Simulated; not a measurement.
# ThBr4 (I4_1/amd): Pt_Th, q = 0

How does the lattice of ThBr4 (I4_1/amd) respond to Pt_Th at charge 0, and which states lie at the filling edge? The model is a cell of 80 host atoms with 1 Th taken out and 1 Pt put in.

Program: an electronic-structure code. Level of theory: plane-wave PAW DFT, PBEsol; relaxation and single points of a defect supercell. Results are calculated unless marked as measured.

### 1. The structure

The cell holds 80 atoms: 15 Th, 64 Br and 1 Pt. Cell: a = 14.884 Å, b = 14.884 Å, c = 14.884 Å, α = 106.6°, β = 106.6°, γ = 115.4°. It derives from ThBr4 (space group I4_1/amd). Nearest the centre at fractional (0.500, 0.500, 0.500): Pt72 at 0.00 Å, Br48 at 2.86 Å, Br53 at 2.86 Å, Br9 at 2.86 Å, Br75 at 2.86 Å, Br67 at 3.06 Å, Br14 at 3.06 Å, Br10 at 3.06 Å.

Structure file:

```xyz
80
Lattice="-8.8967 8.8967 7.9516 8.8967 -8.8967 7.9516 8.8967 8.8967 -7.9516" Properties=species:S:1:pos:R:3 pbc="T T T"
Th    0.0000    4.4483    1.9879
Th    0.0000    0.0000    0.0000
Br    4.4483   -1.6469    3.3827
Br    1.6469    0.0000    5.3706
Br    2.8015    0.0000    0.5932
Br    0.0000    1.6469    2.5811
Br    4.4483    2.8015   -1.3947
Br    6.0952    0.0000    0.5932
Br    4.4483    1.6469    3.3827
Br    2.8015    4.4483    1.3947
Th    4.4483    8.8967   -1.9879
Th    4.4483    4.4483   -3.9758
Br    8.8967    2.8015   -0.5932
Br    6.0952    4.4483    1.3947
Br    7.2498    4.4483   -3.3827
Br    4.4483    6.0952   -1.3947
Br    8.8967    7.2498   -5.3706
Br   10.5435    4.4483   -3.3827
Br    8.8967    6.0952   -0.5932
Br    7.2498    8.8967   -2.5811
Th    4.4483    0.0000    5.9637
Th    4.4483   -4.4483    3.9758
Br    8.8967   -6.0952    7.3585
Br    6.0952   -4.4483    9.3464
Br    7.2498   -4.4483    4.5690
Br    4.4483   -2.8015    6.5569
Br    8.8967   -1.6469    2.5811
Br   10.5435   -4.4483    4.5690
Br    8.8967   -2.8015    7.3585
Br    7.2498    0.0000    5.3706
Th    8.8967    4.4483    1.9879
Th    8.8967    0.0000    0.0000
Br   13.3450   -1.6469    3.3827
Br   10.5435    0.0000    5.3706
Br   11.6981    0.0000    0.5932
Br    8.8967    1.6469    2.5811
Br   13.3450    2.8015   -1.3947
Br   14.9919    0.0000    0.5932
Br   13.3450    1.6469    3.3827
Br   11.6981    4.4483    1.3947
Th   -4.4483    8.8967    5.9637
Th   -4.4483    4.4483    3.9758
Br    0.0000    2.8015    7.3585
Br   -2.8015    4.4483    9.3464
Br   -1.6469    4.4483    4.5690
Br   -4.4483    6.0952    6.5569
Br    0.0000    7.2498    2.5811
Br    1.6469    4.4483    4.5690
Br    0.0000    6.0952    7.3585
Br   -1.6469    8.8967    5.3706
Th    0.0000   13.3450    1.9879
Th    0.0000    8.8967    0.0000
Br    4.4483    7.2498    3.3827
Br    1.6469    8.8967    5.3706
Br    2.8015    8.8967    0.5932
Br    0.0000   10.5435    2.5811
Br    4.4483   11.6981   -1.3947
Br    6.0952    8.8967    0.5932
Br    4.4483   10.5435    3.3827
Br    2.8015   13.3450    1.3947
Th    0.0000    4.4483    9.9395
Th    0.0000    0.0000    7.9516
Br    4.4483   -1.6469   11.3343
Br    1.6469    0.0000   13.3222
Br    2.8015    0.0000    8.5448
Br    0.0000    1.6469   10.5327
Br    4.4483    2.8015    6.5569
Br    6.0952    0.0000    8.5448
Br    4.4483    1.6469   11.3343
Br    2.8015    4.4483    9.3464
Th    4.4483    8.8967    5.9637
Pt    4.4483    4.4483    3.9758
Br    8.8967    2.8015    7.3585
Br    6.0952    4.4483    9.3464
Br    7.2498    4.4483    4.5690
Br    4.4483    6.0952    6.5569
Br    8.8967    7.2498    2.5811
Br   10.5435    4.4483    4.5690
Br    8.8967    6.0952    7.3585
Br    7.2498    8.8967    5.3706
```

Screening for the image-charge correction: ε∞ = (4.85, 4.85, 4.38), ε0 = (12.45, 12.45, 7.43), computed on the host (DFPT, PBEsol).

The cell's shortest repeat is 14.9 Å.

The run is spin-polarised, with the moment locked to 2 μB.

### 2. Relaxation, PBEsol

Each atom starts 0.05 Å or so off its site in a random direction: a symmetric start keeps its symmetry, and would miss off-centre moves and Jahn–Teller distortions. Forces are taken at the zone centre alone. The moment is locked at 2 μB to get this spin state; other moments, where tried, are runs of their own.

A first try with fixed occupations did not converge (60 cycles in all, 3.4 min). This run has a Fermi–Dirac width of 0.01 eV.

q0_M2.relax_smeared/input.yaml reads:

```yaml
crystal:
  lattice:
    - [-4.44833066, 4.44833066, 3.97581509]
    - [4.44833066, -4.44833066, 3.97581509]
    - [4.44833066, 4.44833066, -3.97581509]
  atoms:
    - { symbol: Th, position: [0.75, 0.25, 0.5] }
    - { symbol: Th, position: [0.0, 0.0, 0.0] }
    - { symbol: Br, position: [0.240292, 0.925404, 0.314888] }
    - { symbol: Br, position: [0.675404, 0.860516, 0.185112] }
    - { symbol: Br, position: [0.074596, 0.389484, 0.314888] }
    - { symbol: Br, position: [0.509708, 0.324596, 0.185112] }
    - { symbol: Br, position: [0.139484, 0.324596, 0.814888] }
    - { symbol: Br, position: [0.074596, 0.759708, 0.685112] }
    - { symbol: Br, position: [0.610516, 0.925404, 0.685112] }
    - { symbol: Br, position: [0.675404, 0.490292, 0.814888] }
  supercell: [2, 2, 2]
  defects: [{ substitution: { at: 71, symbol: Pt } }]
basis:
  ecutwfc: 420
  xc_grid: 2
hamiltonian:
  xc: pbesol
  pseudopotentials: { kind: paw, paw: { folder: soft_1 }, xc_functional: pbe }
kpoints:
  mp_grid: { grid: [1, 1, 1] }
magnetization:
  spin_polarized: true
  initial_magnetization: 2
  spin_locking: { lock_magnetization: hard }
scf:
  occupations: { method: fermi_dirac, width: 0.01 }
  max_iter: 60
output:
  forces: true
  charged_corrections:
    epsilon: [4.85, 4.85, 4.38]
    static_epsilon: [12.45, 12.45, 7.43]
    defect_position: [0.5, 0.5, 0.5]
relax:
  f_tol: 0.02
  max_steps: 60
  random_displacement: { amplitude: 0.05, seed: 236 }
checkpoint:
  write: "../q0_M2.relax_smeared.run"
  compress: false
  write_wavefunctions: true
  write_every: 100000
```

Command:

```bash
dft run input.yaml --threads 4 --pin off --max-ram 17899MiB --backend cpu --events-out ev --progress --plain --runs-dir out
```

Numbers of over 12 decimals in the logs are rounded to 6 here.

The log of the run:

```text
[... repeated set-up lines and file paths are left out, and long positions are rounded to six places ...]
Warning: where an SCF of this run starts from atoms to list the orders of its open shells, Th (sites 0, 1, 10, 11, 20, 21, 30, 31, 40, 41, 50, 51, 60, 61, 70, from 0) starts with 0.34 μB on its 5f shell, in the place of the 0.03 μB that the deck gives it: an [...]
Engine: dft, aarch64-unknown-linux-gnu
Pseudopotentials: kind: paw
Pseudopotential: Th, paw, valence charge 12, recommended cutoff 420 eV (normal), soft_1/Th.paw
Pseudopotential: Br, paw, valence charge 7, recommended cutoff 420 eV (normal), soft_1/Br.paw
Pseudopotential: Pt, paw, valence charge 18, recommended cutoff 420 eV (normal), soft_1/Pt.paw
Functional definition: PBEsol
  exchange = pbesol_x
  correlation = pbesol_c
Crystal: 80 atoms, lattice volume = 2517.505 Å³
Basis set: ecut = 420 eV, 49135 PW (Γ), exchange–correlation on 200×200×200 points (8 copies of the dense FFT grid, shifted against one another)
Bands: 404, of which v1, the nominal top of the filled ones, is band 323 counted from 1 (322 counted from 0)
Symmetry: 1 space group operations
k-points: 1
Non-local potential: Th, projectors of the file, l = 0: 3, l = 1: 2, l = 2: 2, l = 3: 3
Non-local potential: Br, projectors of the file, l = 0: 2, l = 1: 2, l = 2: 2
Non-local potential: Pt, projectors of the file, l = 0: 3, l = 1: 2, l = 2: 2, l = 3: 1
PAW form: soft (Blöchl's): semilocal exchange-correlation on the pseudo side does not see the compensation charge
PAW frozen core: Th, regenerated for the run's functional, and the local potential with it (the file was generated under x = pbe(κ = 0.804, μ = 0.219515), c = pbe(β = 0.066725))
PAW frozen core: Br, regenerated for the run's functional, and the local potential with it (the file was generated under x = pbe(κ = 0.804, μ = 0.219515), c = pbe(β = 0.066725))
PAW frozen core: Pt, regenerated for the run's functional, and the local potential with it (the file was generated under x = pbe(κ = 0.804, μ = 0.219515), c = pbe(β = 0.066725))
PAW one-centre angular grid: Th, 590 points (default); XC on 64 Gauss nodes
PAW one-centre angular grid: Br, 110 points (default); XC on 64 Gauss nodes
PAW one-centre angular grid: Pt, 590 points (default); XC on 64 Gauss nodes
Initial density: superposition of atomic densities (chi_scale 0.1, normalization cell, long waves kept (reshape's long-wave potential 0.47 eV rms))
Starting moments: Σ|m| = 2 μB on 80 of 80 sites
Initial wavefunctions: pseudopotential atomic-orbital guess
Functional: x = pbesol(κ = 0.804, μ = 0.123457), c = pbesol(β = 0.046)
SCF iter   1: F=—  HF=-383440.694913 eV  |F-HF|=—  |Δ(HF+E_count)|=         —  Δρ=4.31e-2 (↑4.18e-2 ↓4.31e-2)  dr2=9.56e2  dr2_m=4.24e-1  M=2.000 μB ∫|m|=4.595 μB  β_m=0.30  ethr=3.10e-3  ⟨swp⟩=5.0  Hψ=2708  notcnv=0
preconditioner: auto → Resta (q_TF=auto, 2.175 Å⁻¹)  ε∞=5.1  [insulator: Δε(μ)=0.047 eV  Ē_g=7.245 eV  σ=0.010 eV  W_gap=0.82  n_scr=424 (ndim 8)  ℏωp=14.6 eV  f_vac=0.006  D(μ)=43.13/eV (n_scr^D=224)  ε∞_Penn≈5.1]
spin=Collinear: Resta preconditioning applied to the charge; magnetization (m = ρ↑ − ρ↓) channel mixes plain (no charge-response kernel on spin).
SCF iter   2: F=—  HF=-383555.725416 eV  |F-HF|=—  |Δ(HF+E_count)|=    1.15e2  Δρ=1.68e-2 (↑1.68e-2 ↓1.55e-2)  dr2=5.59e1  dr2_m=5.84e-1  M=2.000 μB ∫|m|=2.123 μB  β_m=0.28  ethr=3.10e-3  ⟨swp⟩=28.0  Hψ=13070  notcnv=0  defer=77
SCF iter   3: F=—  HF=-383560.496943 eV  |F-HF|=—  |Δ(HF+E_count)|=    4.77e0  Δρ=1.03e-2 (↑1.03e-2 ↓8.82e-3)  dr2=1.50e1  dr2_m=4.36e-1  M=2.000 μB ∫|m|=2.155 μB  β_m=0.54  ethr=3.10e-3  ⟨swp⟩=5.5  Hψ=1595  notcnv=0  defer=117
SCF iter   4: F=—  HF=-383569.855796 eV  |F-HF|=—  |Δ(HF+E_count)|=    9.36e0  Δρ=2.49e-3 (↑2.41e-3 ↓2.49e-3)  dr2=5.95e-1  dr2_m=3.56e-2  M=2.000 μB ∫|m|=2.156 μB  β_m=0.62  ethr=2.32e-3  ⟨swp⟩=6.5  Hψ=1628  notcnv=0  defer=149
SCF iter   5: F=—  HF=-383570.700098 eV  |F-HF|=—  |Δ(HF+E_count)|=   8.44e-1  Δρ=9.43e-4 (↑9.04e-4 ↓9.43e-4)  dr2=9.10e-2  dr2_m=5.55e-3  M=2.000 μB ∫|m|=2.127 μB  β_m=0.75  ethr=9.21e-5  ⟨swp⟩=6.0  Hψ=1488  notcnv=0  defer=156
SCF iter   6: F=—  HF=-383570.781452 eV  |F-HF|=—  |Δ(HF+E_count)|=         —  Δρ=4.94e-4 (↑3.30e-4 ↓4.94e-4)  dr2=1.36e-2  dr2_m=2.75e-3  M=2.000 μB ∫|m|=2.134 μB  β_m=0.75  ethr=1.41e-5  ⟨swp⟩=6.0  Hψ=1386  notcnv=0  defer=156
SCF iter   7: F=—  HF=-383570.789355 eV  |F-HF|=—  |Δ(HF+E_count)|=   7.90e-3  Δρ=1.57e-4 (↑1.42e-4 ↓1.57e-4)  dr2=1.96e-3  dr2_m=3.34e-4  M=2.000 μB ∫|m|=2.134 μB  β_m=0.87  ethr=2.10e-6  ⟨swp⟩=6.0  Hψ=1504  notcnv=0  defer=150
SCF iter   8: F=—  HF=-383570.792039 eV  |F-HF|=—  |Δ(HF+E_count)|=   2.68e-3  Δρ=5.24e-5 (↑5.24e-5 ↓4.13e-5)  dr2=3.06e-4  dr2_m=2.20e-5  M=2.000 μB ∫|m|=2.135 μB  β_m=0.94  ethr=3.03e-7  ⟨swp⟩=3.5  Hψ=1476  notcnv=0  defer=148
SCF iter   9: F=—  HF=-383570.792286 eV  |F-HF|=—  |Δ(HF+E_count)|=   2.47e-4  Δρ=2.30e-5 (↑2.30e-5 ↓2.12e-5)  dr2=6.24e-5  dr2_m=6.15e-6  M=2.000 μB ∫|m|=2.135 μB  β_m=0.97  ethr=4.74e-8  ⟨swp⟩=3.0  Hψ=1455  notcnv=0  defer=148
SCF iter  10: F=—  HF=-383570.792310 eV  |F-HF|=—  |Δ(HF+E_count)|=   2.48e-5  Δρ=1.58e-5 (↑1.08e-5 ↓1.58e-5)  dr2=3.26e-5  dr2_m=1.63e-6  M=2.000 μB ∫|m|=2.135 μB  β_m=0.91  ethr=9.66e-9  ⟨swp⟩=2.5  Hψ=1486  notcnv=0  defer=148
SCF iter  11: F=—  HF=-383570.792315 eV  |F-HF|=—  |Δ(HF+E_count)|=   4.07e-6  Δρ=8.79e-6 (↑5.23e-6 ↓8.79e-6)  dr2=3.99e-6  dr2_m=8.05e-7  M=2.000 μB ∫|m|=2.135 μB  β_m=0.96  ethr=5.04e-9  ⟨swp⟩=2.5  Hψ=1455  notcnv=0  defer=148
SCF iter  12: F=—  HF=-383570.792315 eV  |F-HF|=—  |Δ(HF+E_count)|=   9.00e-7  Δρ=3.84e-6 (↑3.66e-6 ↓3.84e-6)  dr2=4.57e-7  dr2_m=2.70e-7  M=2.000 μB ∫|m|=2.135 μB  β_m=0.98  ethr=6.18e-10  ⟨swp⟩=3.0  Hψ=1573  notcnv=0  defer=148
SCF iter  13: F=—  HF=-383570.792316 eV  |F-HF|=—  |Δ(HF+E_count)|=   4.75e-7  Δρ=1.08e-5 (↑1.47e-6 ↓1.08e-5)  dr2=6.56e-6  dr2_m=6.86e-7  M=2.000 μB ∫|m|=2.135 μB  β_m=0.99  ethr=7.08e-11  ⟨swp⟩=1.0  Hψ=2570  notcnv=0
SCF iter  14: F=—  HF=-383570.792316 eV  |F-HF|=—  |Δ(HF+E_count)|=   2.14e-8  Δρ=7.04e-6 (↑8.16e-7 ↓7.04e-6)  dr2=2.80e-6  dr2_m=2.80e-7  M=2.000 μB ∫|m|=2.135 μB  β_m=0.96  ethr=7.08e-11  ⟨swp⟩=3.0  Hψ=1528  notcnv=0
SCF iter  15: F=—  HF=-383570.792316 eV  |F-HF|=—  |Δ(HF+E_count)|=   4.12e-8  Δρ=3.97e-6 (↑3.41e-7 ↓3.97e-6)  dr2=8.70e-7  dr2_m=9.00e-8  M=2.000 μB ∫|m|=2.135 μB  β_m=0.98  ethr=7.08e-11  ⟨swp⟩=2.0  Hψ=1462  notcnv=0
[...]
relax step   4: F+E_penalty+E_count = -383572.93555635 eV  Δ(F+E_penalty+E_count) = -1.724e-1 eV  max|allowed force component| = 5.898e-1 eV/Å  Δτ_max = 0.1880 Å  (7 SCF iters, dr2 threshold 5.08e-5 eV, accepted)
relax step   5: F+E_penalty+E_count = -383573.05148375 eV  Δ(F+E_penalty+E_count) = -1.159e-1 eV  max|allowed force component| = 8.168e-1 eV/Å  Δτ_max = 0.2000 Å  (7 SCF iters, dr2 threshold 7.45e-5 eV, accepted)
relax step   6: F+E_penalty+E_count = -383573.09834660 eV  Δ(F+E_penalty+E_count) = -4.686e-2 eV  max|allowed force component| = 2.784e-1 eV/Å  Δτ_max = 0.1239 Å  (5 SCF iters, dr2 threshold 1.00e-4 eV, accepted)
relax step   7: F+E_penalty+E_count = -383573.11149998 eV  Δ(F+E_penalty+E_count) = -1.315e-2 eV  max|allowed force component| = 6.213e-1 eV/Å  Δτ_max = 0.2000 Å  (6 SCF iters, dr2 threshold 9.00e-6 eV, accepted)
relax step   8: F+E_penalty+E_count = -383573.15688629 eV  Δ(F+E_penalty+E_count) = -4.539e-2 eV  max|allowed force component| = 6.847e-2 eV/Å  Δτ_max = 0.0851 Å  (6 SCF iters, dr2 threshold 4.48e-5 eV, accepted)
relax step   9: F+E_penalty+E_count = -383573.09893019 eV  Δ(F+E_penalty+E_count) = +5.796e-2 eV  max|allowed force component| = 4.280e-1 eV/Å  Δτ_max = 0.1597 Å  (9 SCF iters, rejected (line search))
relax step  10: F+E_penalty+E_count = -383573.15062116 eV  Δ(F+E_penalty+E_count) = +6.265e-3 eV  max|allowed force component| = 1.183e-1 eV/Å  Δτ_max = 0.0799 Å  (9 SCF iters, rejected (line search))
relax step  11: F+E_penalty+E_count = -383573.16568722 eV  Δ(F+E_penalty+E_count) = -8.801e-3 eV  max|allowed force component| = 3.400e-2 eV/Å  Δτ_max = 0.0399 Å  (8 SCF iters, accepted)
SCF iter   1: F=—  HF=-383573.167323 eV  |F-HF|=—  |Δ(HF+E_count)|=         —  Δρ=2.06e-4 (↑1.70e-4 ↓2.06e-4)  dr2=2.66e-3  dr2_m=1.60e-4  M=2.000 μB ∫|m|=2.110 μB  β_m=0.65  ethr=4.16e-6  ⟨swp⟩=6.0  Hψ=2173  notcnv=0  defer=145
SCF iter   2: F=—  HF=-383573.167284 eV  |F-HF|=—  |Δ(HF+E_count)|=   3.98e-5  Δρ=8.40e-5 (↑6.56e-5 ↓8.40e-5)  dr2=3.18e-4  dr2_m=3.51e-5  M=2.000 μB ∫|m|=2.110 μB  β_m=0.62  ethr=4.12e-7  ⟨swp⟩=2.0  Hψ=1579  notcnv=0  defer=147
SCF iter   3: F=—  HF=-383573.167300 eV  |F-HF|=—  |Δ(HF+E_count)|=   1.64e-5  Δρ=2.28e-5 (↑1.81e-5 ↓2.28e-5)  dr2=3.36e-5  dr2_m=2.83e-6  M=2.000 μB ∫|m|=2.110 μB  β_m=0.81  ethr=4.92e-8  ⟨swp⟩=2.0  Hψ=1453  notcnv=0  defer=147
SCF iter   4: F=—  HF=-383573.167318 eV  |F-HF|=—  |Δ(HF+E_count)|=   1.79e-5  Δρ=4.12e-6 (↑3.83e-6 ↓4.12e-6)  dr2=2.27e-6  dr2_m=5.93e-8  M=2.000 μB ∫|m|=2.110 μB  β_m=0.90  ethr=5.20e-9  ⟨swp⟩=2.5  Hψ=1453  notcnv=0  defer=147
SCF iter   5: F=—  HF=-383573.167319 eV  |F-HF|=—  |Δ(HF+E_count)|=   7.15e-7  Δρ=1.64e-6 (↑1.29e-6 ↓1.64e-6)  dr2=4.06e-7  dr2_m=7.65e-9  M=2.000 μB ∫|m|=2.110 μB  β_m=0.91  ethr=3.52e-10  ⟨swp⟩=2.0  Hψ=1435  notcnv=0  defer=147
SCF iter   6: F=—  HF=-383573.167319 eV  |F-HF|=—  |Δ(HF+E_count)|=   3.27e-7  Δρ=9.17e-7 (↑5.03e-7 ↓9.17e-7)  dr2=9.72e-8  dr2_m=4.27e-9  M=2.000 μB ∫|m|=2.110 μB  β_m=0.95  ethr=6.29e-11  ⟨swp⟩=2.0  Hψ=1418  notcnv=0  defer=147
SCF iter   7: F=-383573.167319 eV  HF=-383573.167319 eV  |F-HF|=1.80e-9  |Δ(HF+E_count)|=   5.84e-8  Δρ=3.11e-7 (↑2.48e-7 ↓3.11e-7)  dr2=1.46e-8  dr2_m=4.84e-10  M=2.000 μB ∫|m|=2.110 μB  ethr=1.50e-11  ⟨swp⟩=2.0  Hψ=2594  notcnv=0
SCF 12 converged in 7 iterations: F = -383573.167319 eV  dr2 = 1.46e-8
relax step  12: F+E_penalty+E_count = -383573.16731901 eV  Δ(F+E_penalty+E_count) = -1.632e-3 eV  max|allowed force component| = 1.008e-2 eV/Å  Δτ_max = 0.0215 Å  (7 SCF iters, accepted)
NSCF: frozen V_eff on 1 k-points
the band table was solved once a step of the walk had ended and its energy, with any forces and stress, was formed, with the checks that follow a solve (3478 applications of the Hamiltonian). They found nothing against the state; [...]
SCF converged after 7 iterations
Stability checked in part: among states of this total moment the steps that led to this state did not find it unstable. No probe was made; neither looks for a lower state of another moment (fixed_total_moment; see scf.lower_state_search)
Magnetization: 2.0000 μB (324.0000 up, 322.0000 down)
Absolute magnetization: 2.0943 μB (∫|ρ↑−ρ↓|, with the PAW one-centre terms)
Spin contamination: 0.0022 ħ² per cell (⟨S²⟩ above its minimum at these occupations)
Per-site moments (μB) at R_I (Å): [(-0.000114198, 1.110428), (1.4466518695700994e-5, 1.172078), (0.00548068, 1.214666), [... 77 left out ...]
Free energy (F): -383573.167319 eV
Harris-Foulkes:  -383573.167319 eV  (|F-HF|=1.80e-9)
Internal energy: -383573.167306 eV  (E = F + TS)
E sigma→0 (E₀):  -383573.167312 eV
Entropy (-TS):   -0.000013 eV (-0.000 meV/atom)
Fermi energy:    4.825659 (↑ 5.416678, ↓ 4.646502) eV
--- Per-component energies (eV) ---
  E_band       = -2751.727871
  E_kinetic    = 12348.323033
  E_local      = -25975.558214  (includes V_loc(G=0)·N_el)
  E_nonlocal   = 5808.499946
  E_hartree    = 8192.461027
  E_xc         = -21595.057546
  E_vxc        = -9914.927294  (∫ρ·V_xc dr)
  E_paw        = -329662.119714  (= ΣΔE_a)
  E_vpaw       = -1402.984000  (= ΣTr[D̂ρ^β])
  E_aug_tail   = 0.001062  (compensation charges beyond the density's cutoff)
  E_ewald      = -32697.965870
  E_core_change = 8.248970  (= ΣΔE_core)
  E_smearing   = -0.000013  (= −TS)
  E_closure    = 0.000000  (closes the sum)
  Σ components = -383573.167319   (vs F -383573.167319, Δ=0.00e0)
--- Forces (eV/Å), atoms counted from 1 ---
  atom   1  Th    -0.00777868     0.00008600     0.00092970
  atom   2  Th    -0.00399721    -0.00345804    -0.00157972
  [... 6 atoms left out ...]
  atom   9  Br     0.00009724    -0.00046277     0.00464888
  atom  10  Br     0.00457746    -0.00058086     0.00300157
  [... 3 atoms left out ...]
  atom  14  Br    -0.00761919     0.00007710     0.00121695
  [... 6 atoms left out ...]
  atom  21  Th     0.00412165     0.01007725    -0.00183306
  [... 26 atoms left out ...]
  atom  48  Br     0.00904910    -0.00038768     0.00263605
  [... 4 atoms left out ...]
  atom  53  Br    -0.00014444     0.00288921     0.00467111
  [... 13 atoms left out ...]
  atom  67  Br     0.00244182    -0.00207974    -0.00377462
  [... 4 atoms left out ...]
  atom  72  Pt    -0.00486097    -0.00366875     0.00120762
  [... 2 atoms left out ...]
  atom  75  Br    -0.00445322    -0.00066655     0.00205402
  atom  76  Br     0.00061354     0.00253882    -0.00399020
  [... 4 atoms left out ...]
  max |Σ_I F_I| component: 4.53e-5 eV/Å
--- Band table (eV) ---
  k-point 0 ↑: bands = ["-93.7354", "-48.0378", "-47.8617", "-47.6909", [... 396 left out ...] "7.9329", "7.9341", "7.9377", "7.9464"]
  k-point 0 ↓: bands = ["-93.4225", "-47.6904", "-47.5960", "-47.1684", [... 396 left out ...] "7.9346", "7.9349", "7.9383", "7.9474"]
--- Relaxed structure (12 steps of the walk, 10 accepted, 0 SCFs on fresh bases) ---
  F+E_penalty+E_count = -383573.16731901 eV   max|allowed force component| = 1.008e-2 eV/Å
  atoms:
    - { symbol: Th, position: [0.369125, 0.121288, 0.252642] }
    - { symbol: Th, position: [0.000829, 0.000727, 0.001004] }
    [... 6 atoms left out ...]
    - { symbol: Br, position: [0.346057, 0.475749, 0.371041] }
    - { symbol: Br, position: [0.316871, 0.213403, 0.396284] }
    [... 3 atoms left out ...]
    - { symbol: Br, position: [0.317377, 0.421555, 0.605307] }
    [... 6 atoms left out ...]
    - { symbol: Th, position: [0.378232, 0.628655, 0.250067] }
    [... 26 atoms left out ...]
    - { symbol: Br, position: [0.536849, 0.397132, 0.361067] }
    [... 4 atoms left out ...]
    - { symbol: Br, position: [0.605857, 0.475665, 0.630850] }
    [... 13 atoms left out ...]
    - { symbol: Br, position: [0.579888, 0.674339, 0.405619] }
    [... 4 atoms left out ...]
    - { symbol: Pt, position: [0.536454, 0.536277, 0.500741] }
    [... 2 atoms left out ...]
    - { symbol: Br, position: [0.537005, 0.676365, 0.640217] }
    - { symbol: Br, position: [0.768571, 0.674166, 0.594571] }
    [... 4 atoms left out ...]
```

Run time: 13 min. Hardware: 4 threads of Arm Neoverse V2, shared host; peak memory 5.5 GiB.

Step by step:

```
step  energy less that of the first step (eV)  largest force component (eV/Å)
   1                                   0.0000                          1.3497
   2                                  -1.3503                          1.0525
   3                                  -1.9708                          0.4870
   4                                  -2.1432                          0.5898
   5                                  -2.2592                          0.8168
   6                                  -2.3060                          0.2784
   7                                  -2.3192                          0.6213
   8                                  -2.3646                          0.0685
   9                                  -2.3066                          0.4280
  10                                  -2.3583                          0.1183
  11                                  -2.3734                          0.0340
  12                                  -2.3750                          0.0101
```

Relaxation steps 9, 10 were tried and not accepted.

The atoms that moved most (Å, from the sites as typed, ahead of the random displacement, the mean shift of all atoms taken out):

```csv
atom,dx,dy,dz,length
Pt72,-0.001,0.005,0.566,0.566
Br9,0.001,0.497,0.195,0.534
Br53,0.000,-0.483,0.195,0.520
Br14,0.211,0.006,-0.338,0.399
Br10,-0.202,-0.006,-0.336,0.392
Br75,-0.320,0.004,-0.018,0.321
Br48,0.317,0.003,-0.020,0.317
Br19,0.239,0.044,-0.076,0.254
```

The largest force component ends at 0.0101 eV/Å, within the tolerance of 0.02 eV/Å. The energy fell by 2.38 eV, counted from the randomly displaced start.

Neighbours of Pt72 at the end:

```csv
atom,distance (Å)
Br75,2.482
Br48,2.484
Br9,2.502
Br53,2.507
Br76,2.761
Br67,2.773
Br10,3.943
Br14,3.950
```

(Continued in part 2 of 2.)

[Logs are printed without paths, hosts, clocks, repeated set-up lines and the standing remarks that a program may print on its own settings, such as how far it seeks lower states.]

[Hosts, paths, dates, database ids (printed as entryN), source tags and the programs' standing remarks are cut or masked in the printed files.]

[A defect's name tells the site on which it was built; relaxed atoms can leave that site.]

[For some hosts the program warned that the k-mesh of the response run may be too coarse for force constants and the static dielectric constant; such warnings are not shown here.]
